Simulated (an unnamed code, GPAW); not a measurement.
# Polarisability and absorbance of two-dimensional AsN (model structure)

A sheet has no bulk dielectric constant, so the results for AsN (model structure) are given per area. The cell was made here by substitution or stacking, whether or not such a phase is known. The cell is first relaxed with the unnamed code.

Program: GPAW 26.7.0. Level of theory: DFT, revPBE, plane-wave PAW (GPAW data sets), scalar-relativistic, RPA, optical limit. Results are calculated unless marked as measured.

### Step 1. Set-up

The cell holds 4 atoms: 2 As and 2 N. Cell: a = 3.985 Å, b = 3.010 Å, c = 27.888 Å, α = 90.0°, β = 90.0°, γ = 90.0°. All P replaced by N in a single layer of AsP. Vacuum lies along c. The height across the vacuum is the one that the program set for its solve, not the one typed.

As a file:

```
As N
1.0
     3.98453    0.00000    0.00000
     0.00000    3.00964    0.00000
     0.00000    0.00000   27.88812
As N
2 2
Cartesian
  2.6148 1.5048 10.2151
  1.8771 1.5048 8.1710
  0.0000 0.0000 10.1091
  0.5074 0.0000 8.2770
```

### Step 2. Relaxation

Spectra hang on bond lengths, so the cell is first brought to its minimum.

This step: DFT, revPBE, plane-wave PAW, default files, scalar-relativistic, relaxation (unnamed code).

The input, input.yaml:

```yaml
crystal:
  lattice:
    - [3.98453391, 0.0, 0.0]
    - [0.0, 3.00964392, 0.0]
    - [0.0, 0.0, 18.38614449]
  atoms:
    - { symbol: As, position: [0.65624906, 0.5, 0.55558697] }
    - { symbol: As, position: [0.47109354, 0.5, 0.44441303] }
    - { symbol: "N", position: [-5.0e-09, 0.0, 0.54982135] }
    - { symbol: "N", position: [0.127342605, 0.0, 0.45017865] }
  periodic: [true, true, false]
kpoints:
  mp_grid: { grid: [6, 7, 1] }
scf:
  occupations: { method: fermi_dirac, width: 0.05 }
hamiltonian:
  xc: revpbe
output:
  forces: true
  stress: true
relax:
  f_tol: 0.02
  max_steps: 50
  cell: {}
```

The run is started by

```console
dft run input.yaml --threads 1 --pin off --max-ram 4096MiB --backend cpu --events-out ev --progress --plain --runs-dir out
```

Numbers of over 12 decimals in the logs are rounded to 6 here.

The log of the run:

```text
Warning: crystal.periodic: the lattice vector that does not repeat stood 0.000° off the slab's normal, 18.386 Å along it as the deck builds it. The run solves the slab on a vector along the normal, 27.888 Å long, with every atom where it was (on the deck's vector they left 16.34 Å outside them, and the widest stretch free of ions among them is 1.83 Å). A fractional position that the run reports is one of the run's ce [...]
crystal.periodic: the lattice vector that does not repeat stood 0.000° off the slab's normal, 18.386 Å along it as the deck builds it. The run solves the slab on a vector along the normal, 27.888 Å long, with every atom where it was (on the deck's vector they left 16.34 Å outside them, and the widest stretch free of ions among them is 1.83 Å). A fractional position that the run reports is one of the run's cell, which [...]
Engine: dft, aarch64-unknown-linux-gnu
Pseudopotentials: kind: paw
Pseudopotential: As, paw, valence charge 15, recommended cutoff 420 eV (normal), As.paw
Pseudopotential: N, paw, valence charge 5, recommended cutoff 420 eV (normal), N.paw
Functional definition: revPBE
  parameter kappa = 1.245
  parameter beta = 0.066725
  exchange = pbe_x(kappa = kappa, mu = beta*pi^2/3)
  correlation = pbe_c(beta = beta)
Crystal: 4 atoms, lattice volume = 334.435 Å³
Basis set: ecut = 420 eV, 6515 PW (Γ), exchange–correlation on 54×48×384 points (8 copies of the dense FFT grid, shifted against one another)
Bands: 24, of which v1, the nominal top of the filled ones, is band 20 counted from 1 (19 counted from 0)
Symmetry: 4 space group operations
Space group: P2/m (ITA 10), of the structure as read, at distance tolerance 6.9e-5 Å
k-points: 16 of 42
Non-local potential: As, projectors of the file, l = 0: 2, l = 1: 2, l = 2: 3, l = 3: 1
Non-local potential: N, projectors of the file, l = 0: 2, l = 1: 2, l = 2: 1
PAW form: soft (Blöchl's): semilocal exchange-correlation on the pseudo side does not see the compensation charge
PAW frozen core: As, regenerated for the run's functional, and the local potential with it (the file was generated under x = pbe(κ = 0.804, μ = 0.219515), c = pbe(β = 0.066725))
PAW frozen core: N, regenerated for the run's functional, and the local potential with it (the file was generated under x = pbe(κ = 0.804, μ = 0.219515), c = pbe(β = 0.066725))
PAW one-centre angular grid: As, 590 points (default); XC on 64 Gauss nodes
PAW one-centre angular grid: N, 110 points (default); XC on 64 Gauss nodes
Initial density: superposition of atomic densities (neutral atoms: chi_scale 0, normalization atom), corrected by the library's trained network
Initial wavefunctions: pseudopotential atomic-orbital guess
Functional: x = revpbe(κ = 1.245, μ = 0.219515), c = pbe(β = 0.066725)
SCF iter   1: F=—  HF=-10486.443994 eV  |F-HF|=—  |Δ(HF+E_count)|=         —  Δρ=4.29e-3  dr2=4.04e-2  ethr=1.77e-3  ⟨swp⟩=9.2  Hψ=2166  notcnv=0
preconditioner: auto → Resta (q_TF=auto, 1.915 Å⁻¹)  ε∞=1.8  [insulator: Δε(μ)=0.969 eV  Ē_g=9.912 eV  σ=0.050 eV  W_gap=1.00  n_scr=34 (ndim 8)  ℏωp=9.1 eV  f_vac=0.789  D(μ)=0.00/eV (n_scr^D=0)  ε∞_Penn≈1.8  vacuum switching on, ρ_ref=7.1e-3 e/Å³]
SCF iter   2: F=—  HF=-10486.434523 eV  |F-HF|=—  |Δ(HF+E_count)|=   9.47e-3  Δρ=1.95e-3  dr2=5.45e-3  ethr=1.01e-4  ⟨swp⟩=3.9  Hψ=1081  notcnv=0
SCF iter   3: F=—  HF=-10486.434159 eV  |F-HF|=—  |Δ(HF+E_count)|=   3.64e-4  Δρ=5.01e-4  dr2=5.94e-4  ethr=1.36e-5  ⟨swp⟩=3.0  Hψ=609  notcnv=0
SCF iter   4: F=—  HF=-10486.434272 eV  |F-HF|=—  |Δ(HF+E_count)|=   1.13e-4  Δρ=2.41e-4  dr2=2.30e-4  ethr=1.49e-6  ⟨swp⟩=3.2  Hψ=689  notcnv=0
SCF iter   5: F=—  HF=-10486.434230 eV  |F-HF|=—  |Δ(HF+E_count)|=   4.21e-5  Δρ=6.03e-5  dr2=8.20e-6  ethr=5.75e-7  ⟨swp⟩=2.2  Hψ=518  notcnv=0
SCF iter   6: F=—  HF=-10486.434289 eV  |F-HF|=—  |Δ(HF+E_count)|=   5.94e-5  Δρ=1.63e-5  dr2=6.02e-7  ethr=2.05e-8  ⟨swp⟩=2.7  Hψ=783  notcnv=0
SCF iter   7: F=—  HF=-10486.434289 eV  |F-HF|=—  |Δ(HF+E_count)|=   5.94e-7  Δρ=7.35e-6  dr2=1.30e-7  ethr=2.50e-10  ⟨swp⟩=7.0  Hψ=1927  notcnv=0
SCF iter   8: F=-10486.434289 eV  HF=-10486.434289 eV  |F-HF|=5.82e-9  |Δ(HF+E_count)|=   1.48e-7  Δρ=8.97e-7  dr2=1.90e-9  ethr=2.50e-10  ⟨swp⟩=5.1  Hψ=1470  notcnv=0
SCF 1 converged in 8 iterations: F = -10486.434289 eV  dr2 = 1.90e-9
  greatest PAW one-centre occupation: 0.999 electrons in one spin orbital (limit 2), on the As atom at site 1 (counted from 0), in its partial waves of l = 2
relax step   1: F+E_penalty+E_count = -10486.43428869 eV  Δ(F+E_penalty+E_count) = +0.000e0 eV  max|allowed force component| = 5.359e0 eV/Å  Δτ_max = 0.0000 Å  P = -2.579 N/m  Ω = 334.435 Å³  fix = [c, alpha, beta]  reactions: c -0.000 N/m; beta +0.000 N/m/rad  (8 SCF iters, dr2 threshold 1.00e-7 eV, accepted)
Crystal: 4 atoms, lattice volume = 342.507 Å³
Basis set: ecut = 420 eV, 6735 PW (Γ), exchange–correlation on 54×48×384 points (8 copies of the dense FFT grid, shifted against one another)
Initial density: handed on by an earlier stage of this run
Initial wavefunctions: those handed on with the density
iter 1 solved again at ethr=2.64e-3 eV; its pass at ethr=3.10e-3 eV (dr2=1.06e0 eV) is discarded
SCF iter   1: F=—  HF=-10487.557792 eV  |F-HF|=—  |Δ(HF+E_count)|=         —  Δρ=1.81e-2  dr2=1.05e0  ethr=2.64e-3  ⟨swp⟩=1.8  Hψ=2661  notcnv=0
preconditioner: auto → LDOS  [insulator: Δε(μ)=0.113 eV  Ē_g=10.046 eV  σ=0.050 eV  W_gap=0.51  n_scr=34 (ndim 8)  ℏωp=9.0 eV  f_vac=0.782  D(μ)=1.43/eV (n_scr^D=6)  ε∞_Penn≈1.8  β→1.0]
SCF iter   2: F=—  HF=-10487.383549 eV  |F-HF|=—  |Δ(HF+E_count)|=   1.74e-1  Δρ=9.54e-3  dr2=2.18e-1  ethr=2.63e-3  ⟨swp⟩=4.6  Hψ=773  notcnv=0
SCF iter   3: F=—  HF=-10487.346143 eV  |F-HF|=—  |Δ(HF+E_count)|=   3.74e-2  Δρ=2.34e-3  dr2=2.42e-2  ethr=5.45e-4  ⟨swp⟩=3.8  Hψ=924  notcnv=0
SCF iter   4: F=—  HF=-10487.343808 eV  |F-HF|=—  |Δ(HF+E_count)|=   2.33e-3  Δρ=6.80e-4  dr2=2.36e-3  ethr=6.05e-5  ⟨swp⟩=2.6  Hψ=628  notcnv=0
SCF iter   5: F=—  HF=-10487.343827 eV  |F-HF|=—  |Δ(HF+E_count)|=   1.83e-5  Δρ=3.60e-4  dr2=6.31e-4  ethr=5.90e-6  ⟨swp⟩=3.0  Hψ=670  notcnv=0
SCF iter   6: F=—  HF=-10487.343794 eV  |F-HF|=—  |Δ(HF+E_count)|=   3.29e-5  Δρ=7.48e-5  dr2=1.54e-5  ethr=1.58e-6  ⟨swp⟩=2.6  Hψ=557  notcnv=0
SCF iter   7: F=—  HF=-10487.343873 eV  |F-HF|=—  |Δ(HF+E_count)|=   7.90e-5  Δρ=1.74e-5  dr2=5.78e-7  ethr=3.84e-8  ⟨swp⟩=2.9  Hψ=717  notcnv=0
SCF iter   8: F=-10487.343878 eV  HF=-10487.343877 eV  |F-HF|=5.76e-7  |Δ(HF+E_count)|=   4.73e-6  Δρ=5.33e-6  dr2=5.54e-8  ethr=1.00e-9  ⟨swp⟩=6.1  Hψ=1685  notcnv=0
[...]
[... from here on, the SCF cycles and remarks between the steps are left out ...]
relax step   4: F+E_penalty+E_count = -10487.09001677 eV  Δ(F+E_penalty+E_count) = +1.067e0 eV  max|allowed force component| = 9.575e0 eV/Å  Δτ_max = 0.1952 Å  P = +2.844 N/m  Ω = 334.996 Å³  energy of the carried Pulay correction = -1.800e-4 eV  fix = [c, alpha, beta]  (7 SCF iters, dr2 threshold 4.00e-7 eV, rejected (line search))
relax step   5: F+E_penalty+E_count = -10488.28536087 eV  Δ(F+E_penalty+E_count) = -1.280e-1 eV  max|allowed force component| = 3.439e-1 eV/Å  Δτ_max = 0.0532 Å  P = -0.738 N/m  Ω = 334.372 Å³  energy of the carried Pulay correction = +2.033e-5 eV  fix = [c, alpha, beta]  reactions: c -0.000 N/m; beta -0.000 N/m/rad  (10 SCF iters, accepted)
relax step   6: F+E_penalty+E_count = -10488.29981531 eV  Δ(F+E_penalty+E_count) = -1.445e-2 eV  max|allowed force component| = 1.725e-1 eV/Å  Δτ_max = 0.0266 Å  P = -0.205 N/m  Ω = 334.264 Å³  energy of the carried Pulay correction = +5.506e-5 eV  fix = [c, alpha, beta]  reactions: c -0.000 N/m; beta -0.000 N/m/rad  (6 SCF iters, dr2 threshold 4.00e-7 eV, accepted)
relax step   7: F+E_penalty+E_count = -10488.30214034 eV  Δ(F+E_penalty+E_count) = -2.325e-3 eV  max|allowed force component| = 3.768e-2 eV/Å  Δτ_max = 0.0082 Å  P = +0.175 N/m  Ω = 333.935 Å³  energy of the carried Pulay correction = +1.609e-4 eV  fix = [c, alpha, beta]  reactions: c +0.000 N/m; beta +0.000 N/m/rad  (5 SCF iters, dr2 threshold 4.00e-7 eV, accepted)
relax step   8: F+E_penalty+E_count = -10488.30161856 eV  Δ(F+E_penalty+E_count) = +5.218e-4 eV  max|allowed force component| = 4.584e-2 eV/Å  Δτ_max = 0.0065 Å  P = -0.106 N/m  Ω = 335.599 Å³  energy of the carried Pulay correction = -3.733e-4 eV  fix = [c, alpha, beta]  reactions: c +0.000 N/m; beta +0.000 N/m/rad  (5 SCF iters, dr2 threshold 1.63e-7 eV, accepted)
relax step   9: F+E_penalty+E_count = -10488.30228635 eV  Δ(F+E_penalty+E_count) = -6.678e-4 eV  max|allowed force component| = 5.648e-3 eV/Å  Δτ_max = 0.0028 Å  P = +0.027 N/m  Ω = 335.061 Å³  energy of the carried Pulay correction = -2.010e-4 eV  fix = [c, alpha, beta]  reactions: c +0.000 N/m; beta +0.000 N/m/rad  (5 SCF iters, dr2 threshold 1.67e-7 eV, accepted)
relax step  10: F+E_penalty+E_count = -10488.30223524 eV  Δ(F+E_penalty+E_count) = +5.111e-5 eV  max|allowed force component| = 3.070e-3 eV/Å  Δτ_max = 0.0009 Å  P = +0.023 N/m  Ω = 335.340 Å³  energy of the carried Pulay correction = -2.902e-4 eV  fix = [c, alpha, beta]  reactions: c +0.000 N/m; beta +0.000 N/m/rad  (5 SCF iters, dr2 threshold 6.73e-9 eV, accepted)
relax step  11: F+E_penalty+E_count = -10488.30300236 eV  Δ(F+E_penalty+E_count) = -7.671e-4 eV  max|allowed force component| = 2.718e-3 eV/Å  Δτ_max = 0.0000 Å  P = +0.039 N/m  Ω = 335.340 Å³  fix = [c, alpha, beta]  reactions: c +0.000 N/m; beta +0.000 N/m/rad  stress off target by 8.80e-2 N/m on what of the cell is left free  SCF on the basis re-selected at this cell (its energy is not comparable with the rows above)  (6 SCF iters)
relax step  12: F+E_penalty+E_count = -10488.30282718 eV  Δ(F+E_penalty+E_count) = +1.752e-4 eV  max|allowed force component| = 2.165e-3 eV/Å  Δτ_max = 0.0021 Å  P = +0.009 N/m  Ω = 336.202 Å³  energy of the carried Pulay correction = -3.004e-4 eV  fix = [c, alpha, beta]  reactions: c +0.000 N/m; beta +0.000 N/m/rad  (5 SCF iters, dr2 threshold 1.34e-8 eV, accepted)
iter 1 solved again at ethr=2.98e-7 eV; its pass at ethr=3.10e-3 eV (dr2=1.19e-4 eV) is discarded
SCF iter   1: F=—  HF=-10488.303061 eV  |F-HF|=—  |Δ(HF+E_count)|=         —  Δρ=6.42e-6  dr2=1.57e-8  ethr=2.98e-7  ⟨swp⟩=5.6  Hψ=3815  notcnv=0
eigensolver tolerance schedule: the retry pair's looser diagonalisation over-reported the residual by 7593.95 of it (diagonalisation noise at 2.71 of the residual, at the tolerance the schedule requests for it); recorded, not acted on — ethr = c·dr2/N_el stays at c = 1.0e-1
preconditioner: auto → Resta (q_TF=auto, 1.913 Å⁻¹)  ε∞=1.8  [insulator: Δε(μ)=1.098 eV  Ē_g=9.584 eV  σ=0.050 eV  W_gap=1.00  n_scr=38 (ndim 8)  ℏωp=8.6 eV  f_vac=0.783  D(μ)=0.00/eV (n_scr^D=0)  ε∞_Penn≈1.8  vacuum switching on, ρ_ref=6.7e-3 e/Å³]
SCF iter   2: F=—  HF=-10488.303096 eV  |F-HF|=—  |Δ(HF+E_count)|=   3.44e-5  Δρ=3.31e-6  dr2=5.28e-9  ethr=3.93e-11  ⟨swp⟩=4.7  Hψ=1199  notcnv=0
SCF iter   3: F=—  HF=-10488.303102 eV  |F-HF|=—  |Δ(HF+E_count)|=   6.00e-6  Δρ=1.47e-6  dr2=9.99e-10  ethr=1.32e-11  ⟨swp⟩=2.8  Hψ=730  notcnv=0
SCF iter   4: F=—  HF=-10488.303104 eV  |F-HF|=—  |Δ(HF+E_count)|=   2.62e-6  Δρ=2.87e-7  dr2=4.18e-10  ethr=2.50e-12  ⟨swp⟩=3.7  Hψ=714  notcnv=0
SCF iter   5: F=-10488.303104 eV  HF=-10488.303104 eV  |F-HF|=1.83e-8  |Δ(HF+E_count)|=   6.99e-9  Δρ=7.89e-8  dr2=2.07e-11  ethr=1.00e-12  ⟨swp⟩=8.0  Hψ=2592  notcnv=0
SCF 13 converged in 5 iterations: F = -10488.303104 eV  dr2 = 2.07e-11
relax step  13: F+E_penalty+E_count = -10488.30310436 eV  Δ(F+E_penalty+E_count) = -2.772e-4 eV  max|allowed force component| = 2.145e-3 eV/Å  Δτ_max = 0.0000 Å  P = +0.011 N/m  Ω = 336.202 Å³  fix = [c, alpha, beta]  reactions: c +0.000 N/m; beta +0.000 N/m/rad  stress off target by 2.58e-2 N/m on what of the cell is left free  SCF on the basis re-selected at this cell (its energy is not comparable with the rows above)  (5 SCF iters)
basis re-selected at this cell: Δ(F+E_penalty+E_count) = -2.772e-4 eV, ΔP = +0.001 N/m vs the last step (what re-selecting the basis moved, of the pressure what is left beyond the Pulay correction that the steps carried, after the strain that the cell walked since its last selection, with what the two solves' SCF thresholds leave and, on support functions, any second-order correction that the steps lacked; it is no m [...]
SCF converged after 5 iterations
Free energy (F): -10488.303104 eV
Harris-Foulkes:  -10488.303104 eV  (|F-HF|=1.83e-8)
Internal energy: -10488.303101 eV  (E = F + TS)
E sigma→0 (E₀):  -10488.303103 eV
Entropy (-TS):   -0.000003 eV (-0.001 meV/atom)
Fermi energy:    -4.264716 eV
--- Per-component energies (eV) ---
  E_band       = -1063.252557
  E_kinetic    = 461.431814
  E_local      = -71935.539599  (includes V_loc(G=0)·N_el)
  E_nonlocal   = -1251.491917
  E_hartree    = 35769.817048
  E_xc         = -276.597406
  E_vxc        = -307.772853  (∫ρ·V_xc dr)
  E_paw        = -3933.484668  (= ΣΔE_a)
  E_vpaw       = 430.485135  (= ΣTr[D̂ρ^β])
  E_aug_tail   = 0.000196  (compensation charges beyond the density's cutoff)
  E_ewald      = 30677.925760
  E_core_change = -0.364329  (= ΣΔE_core)
  E_smearing   = -0.000003  (= −TS)
  E_closure    = 0.000000  (closes the sum)
  Σ components = -10488.303104   (vs F -10488.303104, Δ=0.00e0)
--- Forces (eV/Å), atoms counted from 1 ---
  atom   1  As     0.00123205     0.00000000     0.00054149
  atom   2  As    -0.00123205     0.00000000    -0.00054149
  atom   3  N     -0.00071284     0.00000000     0.00214541
  atom   4  N      0.00071284     0.00000000    -0.00214541
  max |Σ_I F_I| component: 0.00e0 eV/Å
--- 2D stress c σ (N/m, compression-positive) ---
        0.025776       0.000000      -0.000000
        0.000000      -0.004437      -0.000000
       -0.000000      -0.000000       0.000000
  P = ½ c Tr σ = 0.0107 N/m
--- Relaxed structure (11 steps of the walk, 10 accepted, 2 SCFs on fresh bases) ---
  F+E_penalty+E_count = -10488.30310436 eV   max|allowed force component| = 2.145e-3 eV/Å   (the final SCF, on the basis selected at the relaxed cell)
  cell:  # Å, volume = 336.2018 Å³
    - [4.067201, 0, 0]
    - [0, 2.964048, 0]
    - [0, 0, 27.888120]
  atoms:
    - { symbol: As, position: [0.716419, 0.500000, 0.370811] }
    - { symbol: As, position: [0.410923, 0.500000, 0.288471] }
    - { symbol: N, position: [0.00753116, 0, 0.354248] }
    - { symbol: N, position: [0.119811, 0, 0.305034] }
```

Elapsed: 3 min, on 1 thread of Arm Neoverse N1, shared host; peak memory 0.54 GiB.

With the open boundary the program solves in a cell lengthened to 27.9 Å along the normal; volumes below are of that cell.

The steps of the relaxation:

```csv
step,energy less that of the first step (eV),largest force component (eV/Å),volume (Å³)
1,0.0000,5.3590,334.44
2,-0.9096,1.8665,342.51
3,-1.7231,0.9053,340.71
4,-0.6557,9.5746,335.00
5,-1.8511,0.3439,334.37
6,-1.8655,0.1725,334.26
7,-1.8679,0.0377,333.93
8,-1.8673,0.0458,335.60
9,-1.8680,0.0056,335.06
10,-1.8679,0.0031,335.34
11*,-1.8687,0.0027,335.34
12,-1.8685,0.0022,336.20
13*,-1.8688,0.0021,336.20
```

Relaxation steps marked * repeat the geometry before them on a plane-wave basis chosen anew for their cell, so energy and pressure can jump there. Relaxation step 4 was tried and not accepted.

The run keeps the 4 symmetry operations that it works with, so distortions that break them were not tested.

```
cell as run  before  after  change
      a (Å)   3.985  4.067  +2.1 %
      b (Å)   3.010  2.964  -1.5 %
```

The atoms that moved most (Å, along periodic axes as changes of fractional coordinates times the final cell, across vacuum about the mean position):

```csv
atom,dx,dy,dz,length
As1,0.245,0.000,0.126,0.275
As2,-0.245,0.000,-0.126,0.275
N3,0.031,0.000,-0.230,0.232
N4,-0.031,0.000,0.230,0.232
```

Final coordinates:

```
As N
1.0
     4.06720    0.00000    0.00000
     0.00000    2.96405    0.00000
     0.00000    0.00000   27.88812
As N
2 2
Direct
  0.71642 0.50000 0.37081
  0.41092 0.50000 0.28847
  0.00753 0.00000 0.35425
  0.11981 0.00000 0.30503
```

The relaxation ends with a largest force component of 0.0021 eV/Å.

(Part 1 of 2 ends here.)

[Machine, clock and banner lines and Python warnings are left out of the logs.]

[Logs are printed without paths, hosts, clocks, repeated set-up lines and the standing remarks that a program may print on its own settings, such as how far it seeks lower states.]

[Hosts, paths, dates, database ids (printed as entryN), source tags and the programs' standing remarks are cut or masked in the printed files.]
